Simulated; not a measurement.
# B_O (+1) in a 72-atom cell of SiO2 (P3_121)

Wanted: the geometry of B_O at charge +1 in SiO2 (P3_121), and the states that it brings. We take a cell of 72 host atoms with 1 O taken out and 1 B put in.

Calculated with an electronic-structure code; plane-wave PAW DFT, r2SCAN; relaxation and single points of a defect supercell at fixed charge in a uniform background.

## (1) Starting point

The cell holds 72 atoms: 24 Si, 47 O and 1 B. Cell: a = 9.842 Å, b = 9.842 Å, c = 10.833 Å, α = 90.0°, β = 90.0°, γ = 120.0°. It derives from SiO2 (space group P3_121). Nearest the centre at fractional (0.293, 0.428, 0.559): B14 at 0.00 Å, Si10 at 1.61 Å, Si30 at 1.62 Å, O16 at 2.62 Å, O34 at 2.62 Å, O9 at 2.62 Å, O35 at 2.64 Å, O4 at 2.65 Å. The cell carries charge +1.

Screening for the image-charge correction: ε∞ = (2.49, 2.49, 2.52), ε0 = (4.64, 4.64, 4.86), computed on the host (DFPT, PBEsol, on the r2SCAN cell), and a cell off the functional's own equilibrium shifts the ionic part.

The cell's shortest repeat is 9.8 Å.

## (2) Relaxation, r2SCAN

Each atom starts 0.05 Å or so off its site in a random direction. Forces are taken at one point at (¼, ¼, ¼). The cell holds 1 electron fewer than the neutral one, with a uniform background that keeps it neutral on the whole.

qp1.relax/input.yaml reads:

```yaml
crystal:
  lattice:
    - [9.84220413, 0.0, 0.0]
    - [-4.92110207, 8.52359881, 0.0]
    - [0.0, 0.0, 10.83306953]
  atoms:
    - { symbol: Si, position: [0.26551436, 0.26551436, 0.0] }
    - { symbol: Si, position: [0.0, 0.23448564, 0.33333333] }
    - { symbol: Si, position: [0.23448564, 0.0, 0.16666667] }
    - { symbol: O, position: [0.13451903, 0.2066065, 0.39229212] }
    - { symbol: O, position: [0.2933935, 0.42791253, 0.05895878] }
    - { symbol: O, position: [0.07208747, 0.36548097, 0.22562545] }
    - { symbol: O, position: [0.2066065, 0.13451903, 0.10770788] }
    - { symbol: O, position: [0.36548097, 0.07208747, 0.27437455] }
    - { symbol: O, position: [0.42791253, 0.2933935, 0.44104122] }
    - { symbol: Si, position: [0.26551436, 0.26551436, 0.5] }
    - { symbol: Si, position: [0.0, 0.23448564, 0.83333333] }
    - { symbol: Si, position: [0.23448564, 0.0, 0.66666667] }
    - { symbol: O, position: [0.13451903, 0.2066065, 0.89229212] }
    - { symbol: B, position: [0.2933935, 0.42791253, 0.55895878] }
    - { symbol: O, position: [0.07208747, 0.36548097, 0.72562545] }
    - { symbol: O, position: [0.2066065, 0.13451903, 0.60770788] }
    - { symbol: O, position: [0.36548097, 0.07208747, 0.77437455] }
    - { symbol: O, position: [0.42791253, 0.2933935, 0.94104122] }
    - { symbol: Si, position: [0.26551436, 0.76551436, 0.0] }
    - { symbol: Si, position: [0.0, 0.73448564, 0.33333333] }
    - { symbol: Si, position: [0.23448564, 0.5, 0.16666667] }
    - { symbol: O, position: [0.13451903, 0.7066065, 0.39229212] }
    - { symbol: O, position: [0.2933935, 0.92791253, 0.05895878] }
    - { symbol: O, position: [0.07208747, 0.86548097, 0.22562545] }
    - { symbol: O, position: [0.2066065, 0.63451903, 0.10770788] }
    - { symbol: O, position: [0.36548097, 0.57208747, 0.27437455] }
    - { symbol: O, position: [0.42791253, 0.7933935, 0.44104122] }
    - { symbol: Si, position: [0.26551436, 0.76551436, 0.5] }
    - { symbol: Si, position: [0.0, 0.73448564, 0.83333333] }
    - { symbol: Si, position: [0.23448564, 0.5, 0.66666667] }
    - { symbol: O, position: [0.13451903, 0.7066065, 0.89229212] }
    - { symbol: O, position: [0.2933935, 0.92791253, 0.55895878] }
    - { symbol: O, position: [0.07208747, 0.86548097, 0.72562545] }
    - { symbol: O, position: [0.2066065, 0.63451903, 0.60770788] }
    - { symbol: O, position: [0.36548097, 0.57208747, 0.77437455] }
    - { symbol: O, position: [0.42791253, 0.7933935, 0.94104122] }
    - { symbol: Si, position: [0.76551436, 0.26551436, 0.0] }
    - { symbol: Si, position: [0.5, 0.23448564, 0.33333333] }
    - { symbol: Si, position: [0.73448564, 0.0, 0.16666667] }
    - { symbol: O, position: [0.63451903, 0.2066065, 0.39229212] }
    - { symbol: O, position: [0.7933935, 0.42791253, 0.05895878] }
    - { symbol: O, position: [0.57208747, 0.36548097, 0.22562545] }
    - { symbol: O, position: [0.7066065, 0.13451903, 0.10770788] }
    - { symbol: O, position: [0.86548097, 0.07208747, 0.27437455] }
    - { symbol: O, position: [0.92791253, 0.2933935, 0.44104122] }
    - { symbol: Si, position: [0.76551436, 0.26551436, 0.5] }
    - { symbol: Si, position: [0.5, 0.23448564, 0.83333333] }
    - { symbol: Si, position: [0.73448564, 0.0, 0.66666667] }
    - { symbol: O, position: [0.63451903, 0.2066065, 0.89229212] }
    - { symbol: O, position: [0.7933935, 0.42791253, 0.55895878] }
    - { symbol: O, position: [0.57208747, 0.36548097, 0.72562545] }
    - { symbol: O, position: [0.7066065, 0.13451903, 0.60770788] }
    - { symbol: O, position: [0.86548097, 0.07208747, 0.77437455] }
    - { symbol: O, position: [0.92791253, 0.2933935, 0.94104122] }
    - { symbol: Si, position: [0.76551436, 0.76551436, 0.0] }
    - { symbol: Si, position: [0.5, 0.73448564, 0.33333333] }
    - { symbol: Si, position: [0.73448564, 0.5, 0.16666667] }
    - { symbol: O, position: [0.63451903, 0.7066065, 0.39229212] }
    - { symbol: O, position: [0.7933935, 0.92791253, 0.05895878] }
    - { symbol: O, position: [0.57208747, 0.86548097, 0.22562545] }
    - { symbol: O, position: [0.7066065, 0.63451903, 0.10770788] }
    - { symbol: O, position: [0.86548097, 0.57208747, 0.27437455] }
    - { symbol: O, position: [0.92791253, 0.7933935, 0.44104122] }
    - { symbol: Si, position: [0.76551436, 0.76551436, 0.5] }
    - { symbol: Si, position: [0.5, 0.73448564, 0.83333333] }
    - { symbol: Si, position: [0.73448564, 0.5, 0.66666667] }
    - { symbol: O, position: [0.63451903, 0.7066065, 0.89229212] }
    - { symbol: O, position: [0.7933935, 0.92791253, 0.55895878] }
    - { symbol: O, position: [0.57208747, 0.86548097, 0.72562545] }
    - { symbol: O, position: [0.7066065, 0.63451903, 0.60770788] }
    - { symbol: O, position: [0.86548097, 0.57208747, 0.77437455] }
    - { symbol: O, position: [0.92791253, 0.7933935, 0.94104122] }
  host:
    repeats: [2, 2, 2]
    atoms:
      - { symbol: Si, position: [0.53102872, 0.53102872, 0.0] }
      - { symbol: Si, position: [0.0, 0.46897128, 0.66666667] }
      # ... 7 more atoms of the perfect host
total_charge: 1
basis:
  ecutwfc: 500
  xc_grid: 2
hamiltonian:
  xc: r2scan
  pseudopotentials: { kind: paw, paw: { folder: soft_1 } }
kpoints:
  mp_grid: { grid: [1, 1, 1], shift: [0.25, 0.25, 0.25] }
scf:
  occupations: { method: fixed }
  max_iter: 100
output:
  forces: true
  charged_corrections:
    epsilon: [2.49, 2.49, 2.52]
    static_epsilon: [4.64, 4.64, 4.86]
    defect_position: [0.293394, 0.427913, 0.558959]
relax:
  f_tol: 0.02
  max_steps: 80
  random_displacement: { amplitude: 0.05, seed: 6924 }
checkpoint:
  write: "../qp1.relax.run"
  compress: false
  write_wavefunctions: true
  write_every: 100000
```

Command:

```sh
dft run input.yaml --threads 4 --pin off --max-ram 15073MiB --backend cpu --events-out ev --progress --plain --runs-dir out
```

Numbers of over 12 decimals in the logs are rounded to 6 here.

Output:

```text
[... repeated set-up lines and file paths are left out, and long positions are rounded to six places ...]
Engine: dft, aarch64-unknown-linux-gnu
Pseudopotentials: kind: paw
Pseudopotential: Si, paw, valence charge 4, recommended cutoff 500 eV (meta_gga), soft_1/Si.paw
Pseudopotential: O, paw, valence charge 6, recommended cutoff 500 eV (meta_gga), soft_1/O.paw
Pseudopotential: B, paw, valence charge 3, recommended cutoff 500 eV (meta_gga), soft_1/B.paw
Functional definition: r2SCAN
  parameter k0 = 0.174
  parameter k1 = 0.065
  parameter a1 = 4.9479
  exchange = r2scan_x(k0 = k0, k1 = k1, a1 = a1)
  correlation = r2scan_c
Crystal: 72 atoms, lattice volume = 908.797 Å³
Basis set: ecut = 500 eV, 23025 PW (Γ), exchange–correlation on 144×144×160 points (8 copies of the dense FFT grid, shifted against one another)
Bands: 262, of which v1, the nominal top of the filled ones, is band 190 counted from 1 (189 counted from 0)
Symmetry: 1 space group operations
k-points: 1
Non-local potential: Si, projectors of the file, l = 0: 2, l = 1: 2, l = 2: 1
Non-local potential: O, projectors of the file, l = 0: 2, l = 1: 2, l = 2: 1
Non-local potential: B, projectors of the file, l = 0: 2, l = 1: 2, l = 2: 1
PAW form: soft (Blöchl's): semilocal exchange-correlation on the pseudo side does not see the compensation charge
PAW frozen core: Si, regenerated for the run's functional (the file was generated under x = pbe(κ = 0.804, μ = 0.219515), c = pbe(β = 0.066725))
PAW frozen core: O, regenerated for the run's functional (the file was generated under x = pbe(κ = 0.804, μ = 0.219515), c = pbe(β = 0.066725))
PAW frozen core: B, regenerated for the run's functional (the file was generated under x = pbe(κ = 0.804, μ = 0.219515), c = pbe(β = 0.066725))
PAW one-centre angular grid: Si, 302 points (default); XC on 160 Gauss nodes
PAW one-centre angular grid: O, 302 points (default); XC on 160 Gauss nodes
PAW one-centre angular grid: B, 302 points (default); XC on 223 of its mesh's 2233 points in the sphere
Initial density: superposition of atomic densities (chi_scale 0.1, normalization cell, long waves kept (reshape's long-wave potential 0.39 eV rms))
Initial wavefunctions: pseudopotential atomic-orbital guess
Functional: x = r2scan, c = r2scan; τ floored in thin density (d = 2e-4 eV/Å³)
SCF iter   1: F=—  HF=-42334.664299 eV  |F-HF|=—  |Δ(HF+E_count)|=         —  Δρ=1.34e-1  dr2=1.49e2  dr2_τ=1.65e1  ethr=3.10e-3  ⟨swp⟩=5.0  Hψ=900  notcnv=0  defer=70
preconditioner: auto → Resta (q_TF=auto, 2.359 Å⁻¹)  ε∞=2.6  [insulator: Δε(μ)=1.338 eV  Ē_g=18.991 eV  n_scr=212 (ndim 8)  ℏωp=24.0 eV  f_vac=0.002  ε∞_Penn≈2.6]
SCF iter   2: F=—  HF=-42299.719655 eV  |F-HF|=—  |Δ(HF+E_count)|=    3.49e1  Δρ=4.62e-2  dr2=1.15e1  dr2_τ=3.08e0  ethr=3.10e-3  ⟨swp⟩=3.0  Hψ=610  notcnv=0  defer=70
SCF iter   3: F=—  HF=-42302.224820 eV  |F-HF|=—  |Δ(HF+E_count)|=    2.51e0  Δρ=2.28e-2  dr2=3.17e0  dr2_τ=2.09e-1  ethr=3.03e-3  ⟨swp⟩=3.0  Hψ=343  notcnv=0  defer=70
SCF iter   4: F=—  HF=-42302.590723 eV  |F-HF|=—  |Δ(HF+E_count)|=   3.66e-1  Δρ=9.89e-3  dr2=8.32e-1  dr2_τ=1.01e-1  ethr=8.34e-4  ⟨swp⟩=3.0  Hψ=426  notcnv=0  defer=70
SCF iter   5: F=—  HF=-42302.523129 eV  |F-HF|=—  |Δ(HF+E_count)|=   6.76e-2  Δρ=2.72e-3  dr2=5.90e-2  dr2_τ=8.92e-3  ethr=2.19e-4  ⟨swp⟩=4.0  Hψ=391  notcnv=0  defer=70
SCF iter   6: F=—  HF=-42302.523792 eV  |F-HF|=—  |Δ(HF+E_count)|=   6.63e-4  Δρ=8.84e-4  dr2=5.35e-3  dr2_τ=7.58e-4  ethr=1.55e-5  ⟨swp⟩=3.0  Hψ=372  notcnv=0  defer=70
SCF iter   7: F=—  HF=-42302.527888 eV  |F-HF|=—  |Δ(HF+E_count)|=   4.10e-3  Δρ=3.69e-4  dr2=9.93e-4  dr2_τ=1.31e-4  ethr=1.41e-6  ⟨swp⟩=2.0  Hψ=454  notcnv=0  defer=70
SCF iter   8: F=—  HF=-42302.528516 eV  |F-HF|=—  |Δ(HF+E_count)|=   6.27e-4  Δρ=8.88e-5  dr2=5.78e-5  dr2_τ=6.35e-6  ethr=2.61e-7  ⟨swp⟩=2.0  Hψ=388  notcnv=0  defer=70
SCF iter   9: F=-42302.528541 eV  HF=-42302.528539 eV  |F-HF|=1.28e-6  |Δ(HF+E_count)|=   2.36e-5  Δρ=3.31e-5  dr2=7.53e-6  dr2_τ=9.76e-7  ethr=2.63e-9  ⟨swp⟩=5.0  Hψ=975  notcnv=0
SCF 1 converged in 9 iterations: F = -42302.528541 eV  dr2 = 7.53e-6
  greatest PAW one-centre occupation: 0.876 electrons in one spin orbital (limit 2), on the O atom at site 33 (counted from 0), in its partial waves of l = 0
relax step   1: F+E_penalty+E_count = -42302.52854050 eV  Δ(F+E_penalty+E_count) = +0.000e0 eV  max|allowed force component| = 1.051e1 eV/Å  Δτ_max = 0.0000 Å  (9 SCF iters, dr2 threshold 1.00e-5 eV, accepted)
[... the SCF cycles and remarks between the steps are left out from here to the last step ...]
relax step   2: F+E_penalty+E_count = -42306.49299535 eV  Δ(F+E_penalty+E_count) = -3.964e0 eV  max|allowed force component| = 5.074e0 eV/Å  Δτ_max = 0.1341 Å  (6 SCF iters, dr2 threshold 1.00e-4 eV, accepted)
relax step   3: F+E_penalty+E_count = -42308.64693339 eV  Δ(F+E_penalty+E_count) = -2.154e0 eV  max|allowed force component| = 1.049e0 eV/Å  Δτ_max = 0.1984 Å  (6 SCF iters, dr2 threshold 1.00e-4 eV, accepted)
relax step   4: F+E_penalty+E_count = -42308.81528505 eV  Δ(F+E_penalty+E_count) = -1.684e-1 eV  max|allowed force component| = 3.068e-1 eV/Å  Δτ_max = 0.2000 Å  (6 SCF iters, dr2 threshold 6.88e-5 eV, accepted)
relax step   5: F+E_penalty+E_count = -42308.86353091 eV  Δ(F+E_penalty+E_count) = -4.825e-2 eV  max|allowed force component| = 1.065e-1 eV/Å  Δτ_max = 0.1510 Å  (7 SCF iters, dr2 threshold 5.88e-6 eV, accepted)
relax step   6: F+E_penalty+E_count = -42308.87021240 eV  Δ(F+E_penalty+E_count) = -6.681e-3 eV  max|allowed force component| = 9.248e-2 eV/Å  Δτ_max = 0.0709 Å  (8 SCF iters, dr2 threshold 9.70e-7 eV, accepted)
relax step   7: F+E_penalty+E_count = -42308.87295967 eV  Δ(F+E_penalty+E_count) = -2.747e-3 eV  max|allowed force component| = 5.081e-2 eV/Å  Δτ_max = 0.0239 Å  (7 SCF iters, dr2 threshold 1.03e-6 eV, accepted)
relax step   8: F+E_penalty+E_count = -42308.87337319 eV  Δ(F+E_penalty+E_count) = -4.135e-4 eV  max|allowed force component| = 1.119e-2 eV/Å  Δτ_max = 0.0092 Å  (6 SCF iters, dr2 threshold 7.79e-7 eV, accepted)
iter 1 solved again at ethr=3.47e-11 eV; its pass at ethr=3.10e-3 eV (dr2=1.32e-7 eV) is discarded
SCF iter   1: F=—  HF=-42308.873373 eV  |F-HF|=—  |Δ(HF+E_count)|=         —  Δρ=4.34e-6  dr2=1.32e-7  dr2_τ=1.35e-8  ethr=3.47e-11  ⟨swp⟩=1.0  Hψ=597  notcnv=0  defer=66
SCF iter   2: F=-42308.873373 eV  HF=-42308.873373 eV  |F-HF|=3.67e-9  |Δ(HF+E_count)|=   9.89e-9  Δρ=1.59e-6  dr2=2.22e-8  dr2_τ=2.07e-9  ethr=2.63e-11  ⟨swp⟩=3.0  Hψ=961  notcnv=0
SCF 9 converged in 2 iterations: F = -42308.873373 eV  dr2 = 2.22e-8
relax step   9: F+E_penalty+E_count = -42308.87337323 eV  Δ(F+E_penalty+E_count) = -4.459e-8 eV  max|allowed force component| = 1.124e-2 eV/Å  Δτ_max = 0.0000 Å  (2 SCF iters, accepted)
NSCF: frozen V_eff on 1 k-points
the band table was solved once a step of the walk had ended and its energy, with any forces and stress, was formed, with the checks that follow a solve (1446 applications of the Hamiltonian). They found nothing against the state; [...]
iter 1 solved again at ethr=5.83e-12 eV; its pass at ethr=3.10e-3 eV (dr2=2.22e-8 eV) is discarded
SCF iter   1: F=—  HF=-42308.873373 eV  |F-HF|=—  |Δ(HF+E_count)|=         —  Δρ=1.59e-6  dr2=2.22e-8  dr2_τ=2.08e-9  ethr=5.83e-12  ⟨swp⟩=1.0  Hψ=730  notcnv=0
SCF iter   2: F=-42308.873373 eV  HF=-42308.873373 eV  |F-HF|=3.51e-9  |Δ(HF+E_count)|=   3.59e-9  Δρ=8.11e-7  dr2=7.38e-9  dr2_τ=1.79e-10  ethr=5.83e-12  ⟨swp⟩=3.0  Hψ=599  notcnv=0
SCF 10 converged in 2 iterations: F = -42308.873373 eV  dr2 = 7.38e-9
NSCF: frozen V_eff on 1 k-points
the band table was solved once a step of the walk had ended and its energy, with any forces and stress, was formed, with the checks that follow a solve (928 applications of the Hamiltonian). They found nothing against the state; [...]
SCF converged after 2 iterations
Free energy (F): -42308.873373 eV
Harris-Foulkes:  -42308.873373 eV  (|F-HF|=3.51e-9)
Internal energy: -42308.873373 eV  (E = F + TS)
E sigma→0 (E₀):  -42308.873373 eV
Fermi energy:    2.231271 eV
--- Per-component energies (eV) ---
  E_band       = -1887.041307
  E_kinetic    = 9254.304903
  E_local      = -23227.746048  (includes V_loc(G=0)·N_el)
  E_nonlocal   = 2949.060507
  E_hartree    = 8561.639540
  E_xc         = -4670.759401
  E_vxc        = -6145.006891  (∫ρ·V_xc dr)
  E_paw        = -20316.337236  (= ΣΔE_a)
  E_vpaw       = -2224.120800  (= ΣTr[D̂ρ^β])
  E_aug_tail   = 0.013250  (compensation charges beyond the density's cutoff)
  E_vtau       = 383.174387  (kinetic-family band-sum trace: ∫τ·v_τ [+ j·A + Jᵃ·Aᵃ] dr)
  E_ewald      = -14855.694819
  E_core_change = -3.354069  (= ΣΔE_core)
  E_smearing   = -0.000000  (= −TS)
  E_closure    = -0.000000  (closes the sum)
  E_deformation_potential = 11.891312  (in the stress; not in F)
  Σ components = -42308.873373   (vs F -42308.873373, Δ=0.00e0)
--- Forces (eV/Å), atoms counted from 1 ---
  atom   1  Si     0.00111720    -0.00033074    -0.00296863
  atom   2  Si     0.00035375    -0.00068694    -0.00162748
  [... 1 atom left out ...]
  atom   4  O     -0.00011075    -0.00475901    -0.00455443
  [... 4 atoms left out ...]
  atom   9  O      0.00238262    -0.00134549    -0.00019926
  atom  10  Si     0.00010795     0.00449645     0.00610972
  [... 3 atoms left out ...]
  atom  14  B     -0.01125984     0.00294185    -0.00021048
  atom  15  O      0.00410625     0.00060748    -0.00233854
  atom  16  O     -0.00089897     0.00254185    -0.00729881
  [... 9 atoms left out ...]
  atom  26  O      0.00193560     0.00104015     0.00536063
  [... 3 atoms left out ...]
  atom  30  Si    -0.00387137     0.00330773     0.00903598
  [... 3 atoms left out ...]
  atom  34  O      0.00184082    -0.00141543    -0.00630536
  atom  35  O     -0.00087446    -0.00515289    -0.00663499
  [... 37 atoms left out ...]
  max |Σ_I F_I| component: 2.08e-3 eV/Å
--- Charged-cell corrections in eV (Makov–Payne, q = +1.000 e, ε = [4.640, 4.640, 4.860]) ---
  F (periodic)     = -42308.873373  (uncorrected; the corrections below are reported, never added to it)
  E_corr1          = +0.447975  (monopole, q²α_M/2ε̄L, of the cell on which ε is isotropic)
  F Makov-Payne    = -42308.425399  (F + E_corr1; no measured alignment; for a localised charge, not one spread in a band: unchecked)
  no potential alignment in this run, which stands beside a crystal: run the host's input off dft write-host-input, and read the two finished runs by dft place-levels (neither reads a slab, a wire or a sheet, whose cell leaves a vacuum)
--- Band table (eV) ---
  k-point 0: bands = ["-18.1506", "-18.0038", "-17.9393", "-17.9077", [... 254 left out ...] "14.8188", "14.8699", "14.9026", "14.9880"]
--- Relaxed structure (9 steps of the walk, 9 accepted, 0 SCFs on fresh bases) ---
  F+E_penalty+E_count = -42308.87337323 eV   max|allowed force component| = 1.124e-2 eV/Å
  atoms:
    - { symbol: Si, position: [0.274638, 0.274486, -0.000183] }
    - { symbol: Si, position: [-0.004038, 0.224843, 0.326027] }
    [... 1 atom left out ...]
    - { symbol: O, position: [0.130379, 0.185176, 0.372110] }
    [... 4 atoms left out ...]
    - { symbol: O, position: [0.430037, 0.272551, 0.434738] }
    - { symbol: Si, position: [0.261131, 0.237649, 0.478018] }
    [... 3 atoms left out ...]
    - { symbol: B, position: [0.271326, 0.419558, 0.560464] }
    - { symbol: O, position: [0.061285, 0.379105, 0.739979] }
    - { symbol: O, position: [0.198945, 0.131548, 0.601795] }
    [... 9 atoms left out ...]
    - { symbol: O, position: [0.351094, 0.564452, 0.283939] }
    [... 3 atoms left out ...]
    - { symbol: Si, position: [0.218209, 0.527365, 0.688009] }
    [... 3 atoms left out ...]
    - { symbol: O, position: [0.190026, 0.655056, 0.619554] }
    - { symbol: O, position: [0.359803, 0.587873, 0.784279] }
    [... 37 atoms left out ...]
```

Wall time 3 min (4 threads of Arm Neoverse V1, shared host); peak memory 2.1 GiB; 11 min of CPU time.

Step by step:

| step | energy less that of the first step (eV) | largest force component (eV/Å) |
| --- | --- | --- |
| 1 | 0.0000 | 10.5106 |
| 2 | -3.9645 | 5.0742 |
| 3 | -6.1184 | 1.0492 |
| 4 | -6.2867 | 0.3068 |
| 5 | -6.3350 | 0.1065 |
| 6 | -6.3417 | 0.0925 |
| 7 | -6.3444 | 0.0508 |
| 8 | -6.3448 | 0.0112 |
| 9 | -6.3448 | 0.0112 |

The atoms that moved most (Å, from the sites as typed, ahead of the random displacement, the mean shift of all atoms taken out):

```
atom      dx      dy      dz  length
Si30  -0.291   0.236   0.233   0.441
Si10   0.098  -0.235  -0.236   0.347
 O34  -0.260   0.177   0.130   0.341
  O4   0.069  -0.180  -0.217   0.290
 O15  -0.169   0.119   0.157   0.260
  O9   0.128  -0.175  -0.066   0.227
 O35  -0.129   0.137   0.109   0.218
Si38   0.167  -0.073  -0.088   0.203
```

The largest force component ends at 0.0112 eV/Å, within the tolerance of 0.02 eV/Å. The energy fell by 6.34 eV, counted from the randomly displaced start.

Neighbours of B14 at the end:

| atom | distance (Å) |
| --- | --- |
| Si10 | 1.958 |
| Si30 | 1.965 |
| O16 | 2.593 |
| O15 | 2.719 |
| O35 | 2.818 |
| O4 | 2.865 |
| O34 | 2.877 |
| O9 | 2.941 |

(Continued in part 2 of 2.)

[Logs are printed without paths, hosts, clocks, repeated set-up lines and the standing remarks that a program may print on its own settings, such as how far it seeks lower states.]

[Hosts, paths, dates, database ids (printed as entryN), source tags and the programs' standing remarks are cut or masked in the printed files.]

[A defect's name tells the site on which it was built; relaxed atoms can leave that site.]

[For some hosts the program warned that the k-mesh of the response run may be too coarse for force constants and the static dielectric constant; such warnings are not shown here.]
